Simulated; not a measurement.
# V_F (site 1) in YF3 (Pnma), charge +1

Wanted: the geometry of V_F (site 1) at charge +1 in YF3 (Pnma), and the states that it brings. We take a cell of 64 host atoms with 1 F taken out.

Program: an electronic-structure code. Level of theory: plane-wave PAW DFT, LDA; relaxation and single points of a defect supercell at fixed charge in a uniform background. Results are calculated unless marked as measured.

## (1) The starting structure

The cell holds 63 atoms: 16 Y and 47 F. Cell: a = 9.232 Å, b = 9.232 Å, c = 8.528 Å, α = 90.0°, β = 90.0°, γ = 86.1°. It derives from YF3 (space group Pnma). Nearest the centre at fractional (0.365, 0.385, 0.541): Y37 at 2.27 Å, Y1 at 2.29 Å, Y5 at 2.40 Å, F15 at 2.53 Å, F31 at 2.53 Å, F28 at 2.70 Å, F11 at 2.70 Å, F57 at 2.74 Å. The cell carries charge +1.

Screening for the image-charge correction: ε∞ = (2.84, 2.78, 2.71), ε0 = (9.26, 9.05, 12.51), computed on the host (DFPT, LDA).

The cell's shortest repeat is 8.5 Å.

## (2) Relaxation, LDA

Each atom starts 0.08 Å or so off its site in a random direction: a symmetric start keeps its symmetry, and would miss off-centre moves and Jahn–Teller distortions. Forces are taken at one point at (¼, ¼, ¼). The cell holds 1 electron fewer than the neutral one, with a uniform background that keeps it neutral on the whole.

The input, qp1.relax/input.yaml:

```yaml
crystal:
  lattice:
    - [6.30141274, 6.74710323, 0.0]
    - [-6.30141274, 6.74710323, 0.0]
    - [0.0, 0.0, 8.52786762]
  atoms:
    - { symbol: "Y", position: [0.19016963, 0.55983037, 0.46742362] }
    - { symbol: "Y", position: [0.69016963, 0.05983037, 0.46742362] }
    - { symbol: "Y", position: [0.05983037, 0.19016963, 0.21742362] }
    - { symbol: "Y", position: [0.55983037, 0.69016963, 0.21742362] }
    - { symbol: "Y", position: [0.44016963, 0.30983037, 0.28257638] }
    - { symbol: "Y", position: [0.94016963, 0.80983037, 0.28257638] }
    - { symbol: "Y", position: [0.30983037, 0.94016963, 0.03257638] }
    - { symbol: "Y", position: [0.80983037, 0.44016963, 0.03257638] }
    - { symbol: F, position: [0.30147526, 0.1353757, 0.19247466] }
    - { symbol: F, position: [0.80147526, 0.6353757, 0.19247466] }
    - { symbol: F, position: [0.44852474, 0.1146243, 0.44247466] }
    - { symbol: F, position: [0.94852474, 0.6146243, 0.44247466] }
    - { symbol: F, position: [0.3646243, 0.69852474, 0.05752534] }
    - { symbol: F, position: [0.8646243, 0.19852474, 0.05752534] }
    - { symbol: F, position: [0.3853757, 0.55147526, 0.30752534] }
    - { symbol: F, position: [0.8853757, 0.05147526, 0.30752534] }
    - { symbol: F, position: [0.38542103, 0.86457897, 0.29143999] }
    - { symbol: F, position: [0.88542103, 0.36457897, 0.29143999] }
    - { symbol: F, position: [0.36457897, 0.38542103, 0.04143999] }
    - { symbol: F, position: [0.86457897, 0.88542103, 0.04143999] }
    - { symbol: F, position: [0.13542103, 0.11457897, 0.45856001] }
    - { symbol: F, position: [0.63542103, 0.61457897, 0.45856001] }
    - { symbol: F, position: [0.11457897, 0.63542103, 0.20856001] }
    - { symbol: F, position: [0.61457897, 0.13542103, 0.20856001] }
    - { symbol: F, position: [0.1146243, 0.94852474, 0.19247466] }
    - { symbol: F, position: [0.6146243, 0.44852474, 0.19247466] }
    - { symbol: F, position: [0.1353757, 0.80147526, 0.44247466] }
    - { symbol: F, position: [0.6353757, 0.30147526, 0.44247466] }
    - { symbol: F, position: [0.05147526, 0.3853757, 0.05752534] }
    - { symbol: F, position: [0.55147526, 0.8853757, 0.05752534] }
    - { symbol: F, position: [0.19852474, 0.3646243, 0.30752534] }
    - { symbol: F, position: [0.69852474, 0.8646243, 0.30752534] }
    - { symbol: "Y", position: [0.19016963, 0.55983037, 0.96742362] }
    - { symbol: "Y", position: [0.69016963, 0.05983037, 0.96742362] }
    - { symbol: "Y", position: [0.05983037, 0.19016963, 0.71742362] }
    - { symbol: "Y", position: [0.55983037, 0.69016963, 0.71742362] }
    - { symbol: "Y", position: [0.44016963, 0.30983037, 0.78257638] }
    - { symbol: "Y", position: [0.94016963, 0.80983037, 0.78257638] }
    - { symbol: "Y", position: [0.30983037, 0.94016963, 0.53257638] }
    - { symbol: "Y", position: [0.80983037, 0.44016963, 0.53257638] }
    - { symbol: F, position: [0.30147526, 0.1353757, 0.69247466] }
    - { symbol: F, position: [0.80147526, 0.6353757, 0.69247466] }
    - { symbol: F, position: [0.44852474, 0.1146243, 0.94247466] }
    - { symbol: F, position: [0.94852474, 0.6146243, 0.94247466] }
    - { symbol: F, position: [0.3646243, 0.69852474, 0.55752534] }
    - { symbol: F, position: [0.8646243, 0.19852474, 0.55752534] }
    - { symbol: F, position: [0.3853757, 0.55147526, 0.80752534] }
    - { symbol: F, position: [0.8853757, 0.05147526, 0.80752534] }
    - { symbol: F, position: [0.38542103, 0.86457897, 0.79143999] }
    - { symbol: F, position: [0.88542103, 0.36457897, 0.79143999] }
    - { symbol: F, position: [0.86457897, 0.88542103, 0.54143999] }
    - { symbol: F, position: [0.13542103, 0.11457897, 0.95856001] }
    - { symbol: F, position: [0.63542103, 0.61457897, 0.95856001] }
    - { symbol: F, position: [0.11457897, 0.63542103, 0.70856001] }
    - { symbol: F, position: [0.61457897, 0.13542103, 0.70856001] }
    - { symbol: F, position: [0.1146243, 0.94852474, 0.69247466] }
    - { symbol: F, position: [0.6146243, 0.44852474, 0.69247466] }
    - { symbol: F, position: [0.1353757, 0.80147526, 0.94247466] }
    - { symbol: F, position: [0.6353757, 0.30147526, 0.94247466] }
    - { symbol: F, position: [0.05147526, 0.3853757, 0.55752534] }
    - { symbol: F, position: [0.55147526, 0.8853757, 0.55752534] }
    - { symbol: F, position: [0.19852474, 0.3646243, 0.80752534] }
    - { symbol: F, position: [0.69852474, 0.8646243, 0.80752534] }
  host:
    repeats: [1, 1, 2]
    atoms:
      - { symbol: "Y", position: [0.19016963, 0.55983037, 0.93484723] }
      - { symbol: "Y", position: [0.69016963, 0.05983037, 0.93484723] }
      # ... 30 more atoms of the perfect host
total_charge: 1
basis:
  ecutwfc: 420
  xc_grid: 2
hamiltonian:
  xc: lda
kpoints:
  mp_grid: { grid: [1, 1, 1], shift: [0.25, 0.25, 0.25] }
scf:
  occupations: { method: fixed }
  max_iter: 80
output:
  forces: true
  charged_corrections:
    epsilon: [2.84, 2.78, 2.71]
    static_epsilon: [9.26, 9.05, 12.51]
    defect_position: [0.364083, 0.385917, 0.542989]
relax:
  f_tol: 0.02
  max_steps: 80
  random_displacement: { amplitude: 0.08, seed: 185 }
checkpoint:
  write: "../qp1.relax.run"
  compress: false
  write_wavefunctions: true
  write_every: 100000
```

On the command line:

```
dft run input.yaml --threads 4 --pin off --max-ram 6594MiB --backend cpu --events-out ev --progress --plain --runs-dir out
```

Numbers of over 12 decimals in the logs are rounded to 6 here.

Output:

```text
[... repeated set-up lines and file paths are left out, and long positions are rounded to six places ...]
Engine: dft, aarch64-unknown-linux-gnu
Pseudopotentials: kind: paw
Pseudopotential: Y, paw, valence charge 11, recommended cutoff 420 eV (normal), Y.paw
Pseudopotential: F, paw, valence charge 7, recommended cutoff 420 eV (normal), F.paw
Functional definition: SPW92
  exchange = slater_x
  correlation = pw_c
Crystal: 63 atoms, lattice volume = 725.146 Å³
Basis set: ecut = 420 eV, 14155 PW (Γ), exchange–correlation on 128×128×120 points (8 copies of the dense FFT grid, shifted against one another)
Bands: 315, of which v1, the nominal top of the filled ones, is band 252 counted from 1 (251 counted from 0)
Symmetry: 1 space group operations
k-points: 1
Non-local potential: Y, projectors of the file, l = 0: 3, l = 1: 2, l = 2: 2, l = 3: 1
Non-local potential: F, projectors of the file, l = 0: 2, l = 1: 2, l = 2: 1
PAW form: soft (Blöchl's): semilocal exchange-correlation on the pseudo side does not see the compensation charge
PAW frozen core: Y, regenerated for the run's functional, and the local potential with it (the file was generated under x = pbe(κ = 0.804, μ = 0.219515), c = pbe(β = 0.066725))
PAW frozen core: F, regenerated for the run's functional, and the local potential with it (the file was generated under x = pbe(κ = 0.804, μ = 0.219515), c = pbe(β = 0.066725))
PAW one-centre angular grid: Y, 590 points (default); XC on 64 Gauss nodes
PAW one-centre angular grid: F, 110 points (default); XC on 64 Gauss nodes
Initial density: superposition of atomic densities (neutral atoms scaled as one to the charged cell's electrons: chi_scale 0, normalization atom), corrected by the library's trained network
Initial wavefunctions: pseudopotential atomic-orbital guess
Functional: x = slater, c = lda
SCF iter   1: F=—  HF=-97378.477183 eV  |F-HF|=—  |Δ(HF+E_count)|=         —  Δρ=1.74e-2  dr2=1.85e0  ethr=1.77e-3  ⟨swp⟩=4.0  Hψ=869  notcnv=0  defer=60
preconditioner: auto → Resta (q_TF=auto, 2.568 Å⁻¹)  ε∞=3.9  [insulator: Δε(μ)=4.796 eV  Ē_g=17.626 eV  n_scr=202 (ndim 8)  ℏωp=30.0 eV  f_vac=0.032  ε∞_Penn≈3.9]
SCF iter   2: F=—  HF=-97377.998380 eV  |F-HF|=—  |Δ(HF+E_count)|=   4.79e-1  Δρ=4.96e-3  dr2=1.98e-1  ethr=3.67e-4  ⟨swp⟩=3.0  Hψ=482  notcnv=0  defer=60
SCF iter   3: F=—  HF=-97377.958396 eV  |F-HF|=—  |Δ(HF+E_count)|=   4.00e-2  Δρ=2.40e-3  dr2=8.23e-2  ethr=3.93e-5  ⟨swp⟩=4.0  Hψ=446  notcnv=0  defer=61
SCF iter   4: F=—  HF=-97377.938238 eV  |F-HF|=—  |Δ(HF+E_count)|=   2.02e-2  Δρ=6.14e-4  dr2=3.92e-3  ethr=1.63e-5  ⟨swp⟩=4.0  Hψ=450  notcnv=0  defer=61
SCF iter   5: F=—  HF=-97377.940231 eV  |F-HF|=—  |Δ(HF+E_count)|=   1.99e-3  Δρ=6.22e-4  dr2=1.69e-3  ethr=7.78e-7  ⟨swp⟩=2.0  Hψ=551  notcnv=0  defer=61
SCF iter   6: F=—  HF=-97377.939894 eV  |F-HF|=—  |Δ(HF+E_count)|=   3.37e-4  Δρ=1.00e-4  dr2=5.98e-5  ethr=3.35e-7  ⟨swp⟩=2.0  Hψ=492  notcnv=0  defer=61
SCF iter   7: F=-97377.939916 eV  HF=-97377.939916 eV  |F-HF|=3.21e-8  |Δ(HF+E_count)|=   2.19e-5  Δρ=2.42e-5  dr2=3.75e-6  ethr=1.98e-9  ⟨swp⟩=4.0  Hψ=825  notcnv=0
SCF 1 converged in 7 iterations: F = -97377.939916 eV  dr2 = 3.75e-6
  greatest PAW one-centre occupation: 0.993 electrons in one spin orbital (limit 2), on the Y atom at site 3 (counted from 0), in its partial waves of l = 0
relax step   1: F+E_penalty+E_count = -97377.93991565 eV  Δ(F+E_penalty+E_count) = +0.000e0 eV  max|allowed force component| = 3.267e0 eV/Å  Δτ_max = 0.0000 Å  (7 SCF iters, dr2 threshold 1.00e-5 eV, accepted)
[... the SCF cycles and remarks between the steps are left out from here to the last step ...]
relax step   2: F+E_penalty+E_count = -97380.07913767 eV  Δ(F+E_penalty+E_count) = -2.139e0 eV  max|allowed force component| = 1.005e0 eV/Å  Δτ_max = 0.1957 Å  (6 SCF iters, dr2 threshold 1.00e-4 eV, accepted)
relax step   3: F+E_penalty+E_count = -97380.48699746 eV  Δ(F+E_penalty+E_count) = -4.079e-1 eV  max|allowed force component| = 5.943e-2 eV/Å  Δτ_max = 0.1270 Å  (6 SCF iters, dr2 threshold 6.31e-5 eV, accepted)
SCF iter   1: F=—  HF=-97380.487726 eV  |F-HF|=—  |Δ(HF+E_count)|=         —  Δρ=5.84e-4  dr2=1.56e-3  ethr=3.11e-6  ⟨swp⟩=5.0  Hψ=585  notcnv=0  defer=61
SCF iter   2: F=—  HF=-97380.487296 eV  |F-HF|=—  |Δ(HF+E_count)|=   4.31e-4  Δρ=2.69e-4  dr2=3.19e-4  ethr=3.10e-7  ⟨swp⟩=3.0  Hψ=524  notcnv=0  defer=61
SCF iter   3: F=—  HF=-97380.487208 eV  |F-HF|=—  |Δ(HF+E_count)|=   8.80e-5  Δρ=7.79e-5  dr2=2.59e-5  ethr=6.34e-8  ⟨swp⟩=2.0  Hψ=483  notcnv=0  defer=59
SCF iter   4: F=—  HF=-97380.488518 eV  |F-HF|=—  |Δ(HF+E_count)|=   1.31e-3  Δρ=2.36e-5  dr2=2.62e-6  ethr=5.15e-9  ⟨swp⟩=2.0  Hψ=464  notcnv=0  defer=59
SCF iter   5: F=—  HF=-97380.488518 eV  |F-HF|=—  |Δ(HF+E_count)|=   3.99e-7  Δρ=4.41e-6  dr2=1.53e-7  ethr=5.19e-10  ⟨swp⟩=2.0  Hψ=508  notcnv=0  defer=59
SCF iter   6: F=-97380.488518 eV  HF=-97380.488518 eV  |F-HF|=4.50e-8  |Δ(HF+E_count)|=   3.71e-9  Δρ=3.64e-6  dr2=5.47e-8  ethr=1.98e-11  ⟨swp⟩=4.0  Hψ=824  notcnv=0
SCF 4 converged in 6 iterations: F = -97380.488518 eV  dr2 = 5.47e-8
relax step   4: F+E_penalty+E_count = -97380.48851791 eV  Δ(F+E_penalty+E_count) = -1.520e-3 eV  max|allowed force component| = 5.737e-3 eV/Å  Δτ_max = 0.0080 Å  (6 SCF iters, accepted)
NSCF: frozen V_eff on 1 k-points
the band table was solved once a step of the walk had ended and its energy, with any forces and stress, was formed, with the checks that follow a solve (1349 applications of the Hamiltonian). They found nothing against the state; [...]
SCF converged after 6 iterations
Free energy (F): -97380.488518 eV
Harris-Foulkes:  -97380.488518 eV  (|F-HF|=4.50e-8)
Internal energy: -97380.488518 eV  (E = F + TS)
E sigma→0 (E₀):  -97380.488518 eV
Fermi energy:    5.715973 eV
--- Per-component energies (eV) ---
  E_band       = -2429.151647
  E_kinetic    = 14569.795276
  E_local      = -32116.221883  (includes V_loc(G=0)·N_el)
  E_nonlocal   = 4414.108722
  E_hartree    = 11363.055689
  E_xc         = -6442.982636
  E_vxc        = -7961.245937  (∫ρ·V_xc dr)
  E_paw        = -52408.676519  (= ΣΔE_a)
  E_vpaw       = -4061.810342  (= ΣTr[D̂ρ^β])
  E_aug_tail   = 0.095296  (compensation charges beyond the density's cutoff)
  E_ewald      = -36770.258667
  E_core_change = 10.596203  (= ΣΔE_core)
  E_smearing   = -0.000000  (= −TS)
  E_closure    = -0.000000  (closes the sum)
  E_deformation_potential = 17.556636  (in the stress; not in F)
  Σ components = -97380.488518   (vs F -97380.488518, Δ=0.00e0)
--- Forces (eV/Å), atoms counted from 1 ---
  atom   1  Y      0.00288633     0.00058604    -0.00030746
  atom   2  Y     -0.00201579    -0.00065438     0.00114407
  [... 2 atoms left out ...]
  atom   5  Y     -0.00251891    -0.00120309     0.00163279
  [... 5 atoms left out ...]
  atom  11  F     -0.00131130     0.00159944    -0.00005768
  [... 3 atoms left out ...]
  atom  15  F      0.00033084    -0.00095980     0.00146584
  [... 12 atoms left out ...]
  atom  28  F      0.00143491    -0.00010880    -0.00064573
  [... 2 atoms left out ...]
  atom  31  F     -0.00086206     0.00021419    -0.00052591
  [... 5 atoms left out ...]
  atom  37  Y      0.00048864     0.00122113    -0.00481884
  [... 3 atoms left out ...]
  atom  41  F     -0.00086015    -0.00311031     0.00009905
  [... 15 atoms left out ...]
  atom  57  F     -0.00098406     0.00115603    -0.00114429
  [... 4 atoms left out ...]
  atom  62  F     -0.00043307    -0.00006829     0.00004223
  [... 1 atom left out ...]
  max |Σ_I F_I| component: 4.47e-5 eV/Å
--- Charged-cell corrections in eV (Makov–Payne, q = +1.000 e, ε = [9.260, 9.050, 12.510]) ---
  F (periodic)     = -97380.488518  (uncorrected; the corrections below are reported, never added to it)
  E_corr1          = +0.219743  (monopole, q²α_M/2ε̄L, of the cell on which ε is isotropic)
  F Makov-Payne    = -97380.268775  (F + E_corr1; no measured alignment; for a localised charge, not one spread in a band: unchecked)
  no potential alignment in this run, which stands beside a crystal: run the host's input off dft write-host-input, and read the two finished runs by dft place-levels (neither reads a slab, a wire or a sheet, whose cell leaves a vacuum)
--- Band table (eV) ---
  k-point 0: bands = ["-32.6937", "-32.6507", "-32.4978", "-32.4177", [... 307 left out ...] "15.9903", "16.0129", "16.0646", "16.0756"]
--- Relaxed structure (4 steps of the walk, 4 accepted, 0 SCFs on fresh bases) ---
  F+E_penalty+E_count = -97380.48851791 eV   max|allowed force component| = 5.737e-3 eV/Å
  atoms:
    - { symbol: Y, position: [0.179362, 0.570496, 0.458045] }
    - { symbol: Y, position: [0.688480, 0.061366, 0.469298] }
    [... 2 atoms left out ...]
    - { symbol: Y, position: [0.448713, 0.301164, 0.260329] }
    [... 5 atoms left out ...]
    - { symbol: F, position: [0.445207, 0.122921, 0.440184] }
    [... 3 atoms left out ...]
    - { symbol: F, position: [0.393726, 0.534695, 0.329582] }
    [... 12 atoms left out ...]
    - { symbol: F, position: [0.626730, 0.304664, 0.440371] }
    [... 2 atoms left out ...]
    - { symbol: F, position: [0.215294, 0.356070, 0.329785] }
    [... 5 atoms left out ...]
    - { symbol: Y, position: [0.444011, 0.305847, 0.798146] }
    [... 3 atoms left out ...]
    - { symbol: F, position: [0.305867, 0.144747, 0.687092] }
    [... 15 atoms left out ...]
    - { symbol: F, position: [0.605276, 0.443987, 0.687303] }
    [... 4 atoms left out ...]
    - { symbol: F, position: [0.201427, 0.367738, 0.798408] }
    [... 1 atom left out ...]
```

Wall time 41 s (4 threads of Arm Neoverse V2, shared host); peak memory 1.5 GiB.

Relaxation path:

```tsv
step	energy less that of the first step (eV)	largest force component (eV/Å)
1	0.0000	3.2666
2	-2.1392	1.0051
3	-2.5471	0.0594
4	-2.5486	0.0057
```

The atoms that moved most (Å, from the sites as typed, ahead of the random displacement, the mean shift of all atoms taken out):

```tsv
atom	dx	dy	dz	length
F31	0.167	0.056	0.196	0.263
F15	0.166	-0.056	0.194	0.261
Y5	0.116	0.000	-0.184	0.217
Y37	0.057	0.000	0.139	0.150
Y1	-0.128	0.000	-0.074	0.148
F41	-0.024	0.094	-0.040	0.105
F57	-0.023	-0.093	-0.038	0.103
F29	0.039	0.064	0.047	0.089
```

The largest force component ends at 0.0057 eV/Å, within the tolerance of 0.02 eV/Å. The energy fell by 2.55 eV, counted from the randomly displaced start.

The atoms nearest to the centre after the run:

```tsv
atom	distance (Å)
F31	2.298
F15	2.299
Y37	2.408
Y1	2.439
Y5	2.622
F28	2.629
F11	2.632
F41	2.634
F57	2.635
F47	2.667
F62	2.670
```

[end of part 1 of 2]

[Logs are printed without paths, hosts, clocks, repeated set-up lines and the standing remarks that a program may print on its own settings, such as how far it seeks lower states.]

[Hosts, paths, dates, database ids (printed as entryN), source tags and the programs' standing remarks are cut or masked in the printed files.]

[A defect's name tells the site on which it was built; relaxed atoms can leave that site.]

[For some hosts the program warned that the k-mesh of the response run may be too coarse for force constants and the static dielectric constant; such warnings are not shown here.]
